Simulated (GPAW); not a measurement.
# AlP (F-43m): G0W0 with GPAW, start to end, part 2 of 2

Aim: the G0W0 gap of AlP (F-43m) on PBE, step by step.

GPAW 26.7.0; PBE and many-body steps on it, plane waves. Known limits of the many-body steps: not at the basis limit; coarse k mesh.

So far. Step 3 (Bands along the symmetry lines): The gap is 1.591 eV, as in the run before at this level. Step 4 (Empty states on the mesh, 4×4×4 mesh, 180 bands): On this mesh the gap is 1.591 eV.

**5. Screening and self-energy, 4×4×4 mesh, 170 bands, screening to 150 eV**

G0W0 replaces the xc potential by the self-energy, built once from these orbitals. Only a window of levels is corrected, while the sums run over the empty bands that the input names.

This step: G0W0 on PBE, plane waves, PAW.

File run.py:

```python
import json
import numpy as np
from gpaw.mpi import world
from gpaw.response.g0w0 import G0W0

gw = G0W0('full.gpw',
    filename='gw',
    kpts=[0, 5],
    bands=(2, 6),
    ecut=150,
    nbands=170,
    integrate_gamma='WS',
    ppa=True)
gw.calculate()
res = {mode: {k: v for k, v in r.items() if k != 'sigma_eskwn'}
       for mode, r in gw.all_results.items()}

if world.rank == 0:
    with open('result.json', 'w') as f:
        json.dump(res, f, default=lambda x: x.tolist())
```

Launch:

```bash
$ mpirun -n 8 gpaw python run.py
```

Numbers of over 12 decimals in the logs are rounded to 6 here.

The program printed:

```text
Using integrator: PointIntegrator
FrequencyGridDescriptor(from 0.000+0.000j to 0.000+27.211j eV, 2 points)
Nonperiodic BCs:  [False False False]
Using integrator: PointIntegrator
FrequencyGridDescriptor(from 0.000+0.000j to 0.000+27.211j eV, 2 points)
Nonperiodic BCs:  [False False False]
  ___  _ _ _
 |   || | | |
 | | || | | |
 |__ ||_____|
 |___|

BZ k-points: Symmetries present (total): 24

  [... matrices ...]
64 k-points: 4 x 4 x 4 Monkhorst-Pack grid + [1/8,1/8,1/8]
8 k-points in the irreducible part of the Brillouin zone
       k-points in crystal coordinates                weights
   0:     0.00000000    0.00000000    0.00000000          1/64
   1:     0.25000000    0.25000000    0.00000000          6/64
   2:     0.25000000    0.25000000    0.25000000          8/64
   3:     0.50000000    0.25000000   -0.25000000          6/64
   4:     0.50000000    0.25000000    0.25000000         12/64
   5:     0.50000000    0.50000000    0.00000000          3/64
   6:     0.50000000    0.50000000    0.25000000         24/64
   7:     0.50000000    0.50000000    0.50000000          4/64

Distributing spins, k-points and bands (1 x 2 x 4) over 8 processes
Number of blocks: 1

Quasi particle states:
k-points (IBZ indices): [0, 5]
Band range: (2, 6)
  [... matrices ...]
Computational parameters:
Plane wave cut-off: 150 eV
Number of bands: 170
Coulomb cutoff: None
Broadening: 0.1 eV

fxc modes: GW
Kernel: RPA
Using Godby-Needs plasmon-pole approximation:
  Fitting energy: i*E0, E0 = 1.000 Hartree
Summing all q:

Calculating screened Coulomb potential
No Coulomb truncation
FrequencyGridDescriptor(from 0.000+0.000j to 0.000+27.211j eV, 2 points)
Removing empty qpoint cache files...

Calculating chi0 body with:
    Ground state adapter containing:
    Number of spins: 1
    Number of kpoints: 64
    Number of irreducible kpoints: 8
    Number of completely occupied states: 4
    Number of partially occupied states: 4
    Occupied states memory: 0.48828125 M / cpu

    Linear response parametrization:
    q_c: [0.0, 0.0, 0.0]
    Number of frequency points: 2
    Planewave cutoff: 150.0
    Number of bands: 170
    Number of planewaves: 169
    Broadening (eta): 1e-06
    comm.size: 8
    kncomm.size: 8
    blockcomm.size: 1

    Memory estimate of potentially large arrays:
        chi0_wGG: 0.871613 M / cpu
Integrating chi0 body.

Symmetries of q_c:
    Direct symmetries (Uq -> q): 24
    Indirect symmetries (TUq -> q): 24
In total 48 allowed symmetries.

  [... matrices ...]
8 groups of equivalent kpoints. 87.5% reduction.

Integral kind: response function
Integrating chi0 head and wings.

Symmetries of q_c:
    Direct symmetries (Uq -> q): 24
    Indirect symmetries (TUq -> q): 24
In total 48 allowed symmetries.

  [... matrices ...]
8 groups of equivalent kpoints. 87.5% reduction.

Integral kind: response function wings

Calculating chi0 body with:
    Ground state adapter containing:
    Number of spins: 1
    Number of kpoints: 64
    Number of irreducible kpoints: 8
    Number of completely occupied states: 4
    Number of partially occupied states: 4
    Occupied states memory: 0.48828125 M / cpu

    Linear response parametrization:
[... the further q-points ...]

Results:
f:      Occupation numbers
eps:     KS-eigenvalues [eV]
vxc:     KS vxc [eV]
exx:     Exact exchange [eV]
sigma:   Self-energies [eV]
dsigma:  Self-energy derivatives
Z:       Renormalization factors
qp:      QP-energies [eV]

k-point 0 (0): (0.000, 0.000, 0.000)                GW
band       f     eps     vxc     exx   sigma  dsigma       Z      qp
                                                                   GW
   2   1.000   4.190 -13.813 -15.935   1.201  -0.293   0.773   3.479
   3   1.000   4.190 -13.813 -15.935   1.201  -0.293   0.773   3.479
   4   0.000   7.431 -13.123  -8.525  -4.270  -0.270   0.788   7.689
   5   0.000   8.739 -11.123  -6.354  -4.344  -0.274   0.785   9.071

k-point 1 (5): (0.500, 0.500, 0.000)                GW
band       f     eps     vxc     exx   sigma  dsigma       Z      qp
                                                                   GW
   2   1.000   2.100 -12.691 -15.672   1.887  -0.311   0.763   1.265
   3   1.000   2.100 -12.691 -15.672   1.887  -0.311   0.763   1.265
   4   0.000   5.782  -9.062  -5.256  -3.742  -0.248   0.801   5.833
   5   0.000   6.661 -10.172  -6.081  -3.843  -0.255   0.797   6.858
```

The job ended after 18 s (8 MPI ranks of Arm Neoverse V1, shared host; peak memory 2 GiB).

This step gave:

| Item | Value |
| --- | --- |
| G0W0 gap on the points computed | 2.354 eV |
| least direct G0W0 gap on the computed points | 4.210 eV |
| Z at the valence top | 0.7734 |
| Z at the conduction bottom | 0.8010 |
| starting gap on the mesh | 1.591 eV |
| k of the valence top | 0, 0, 0 |
| k of the conduction bottom | 0.5, 0.5, 0 |

The gap on the mesh goes from 1.59 eV to 2.35 eV, a correction of +0.76 eV.

Limits: finite bands, cutoff and mesh; coarse k mesh. v1 is the top filled band, c1 the lowest empty one. Levels before and after the correction, in eV, zero at the valence-band top of each column:

```tsv
	conduction bottom	valence top
Kohn-Sham	1.59	0.00
G0W0	2.35	0.00
```

```tsv
	level	energy (eV)
Kohn-Sham	Γ v2-v1	0.000
Kohn-Sham	Γ c1	3.240
Kohn-Sham	Γ c2	4.548
Kohn-Sham	(0.5 0.5 0) v2-v1	-2.090
Kohn-Sham	(0.5 0.5 0) c1	1.591
Kohn-Sham	(0.5 0.5 0) c2	2.470
G0W0	Γ v2-v1	0.000
G0W0	Γ c1	4.210
G0W0	Γ c2	5.592
G0W0	(0.5 0.5 0) v2-v1	-2.214
G0W0	(0.5 0.5 0) c1	2.354
G0W0	(0.5 0.5 0) c2	3.379
```

**6. Where the time went**

Times are wall times on 8 MPI ranks of Arm Neoverse V1, shared host. The host was busy with other work, so they are no guide to cost.

```tsv
step	time	share	memory (GiB)
ground state	3.7 s	13 %	0.89
bands along the symmetry lines	3.6 s	12 %	0.9
empty states on the mesh	3.9 s	13 %	0.91
screening and self-energy	18 s	62 %	2.0
```

**7. What came out**

```json
{
  "PBE gap": "1.59 eV, indirect",
  "G0W0 gap on the mesh": "2.35 eV",
  "GW settings": "4×4×4 mesh, 170 bands, screening to 150 eV, Godby-Needs plasmon pole",
  "known limits": "not at the basis limit; coarse k mesh"
}
```

In words: G0W0 moves the gap on the mesh from 1.59 eV to 2.35 eV (+0.76 eV), with Z of 0.77 and 0.80 at the edges. Only 2 of the mesh's irreducible points were corrected, so a valley elsewhere could overtake. The dearest step here is «screening and self-energy». Bands and cutoff are finite, so the gap is not at the basis limit. The miss can reach some tenths of an eV and take either sign; the mesh is an error of its own. These stock PAW sets were not made for GW. In the G0W0 run levels were corrected at 2 k points alone, so a gap called «on the mesh» is the least over those, and an edge elsewhere would be missed. The 4×4×4 mesh is coarse for this cell, which bears on the long-range parts of exchange and screening.

[Paths, hosts, dates, memory and timing lines, banners, echoed tables and standing remarks are left out of the program output.]

[Logs are printed without paths, hosts, clocks, repeated set-up lines and the standing remarks that a program may print on its own settings, such as how far it seeks lower states.]

[Runs of the session that timed out or met a known fault of the program may be left out.]

[Hosts, paths, dates, database ids (printed as entryN), source tags and the programs' standing remarks are cut or masked in the printed files.]
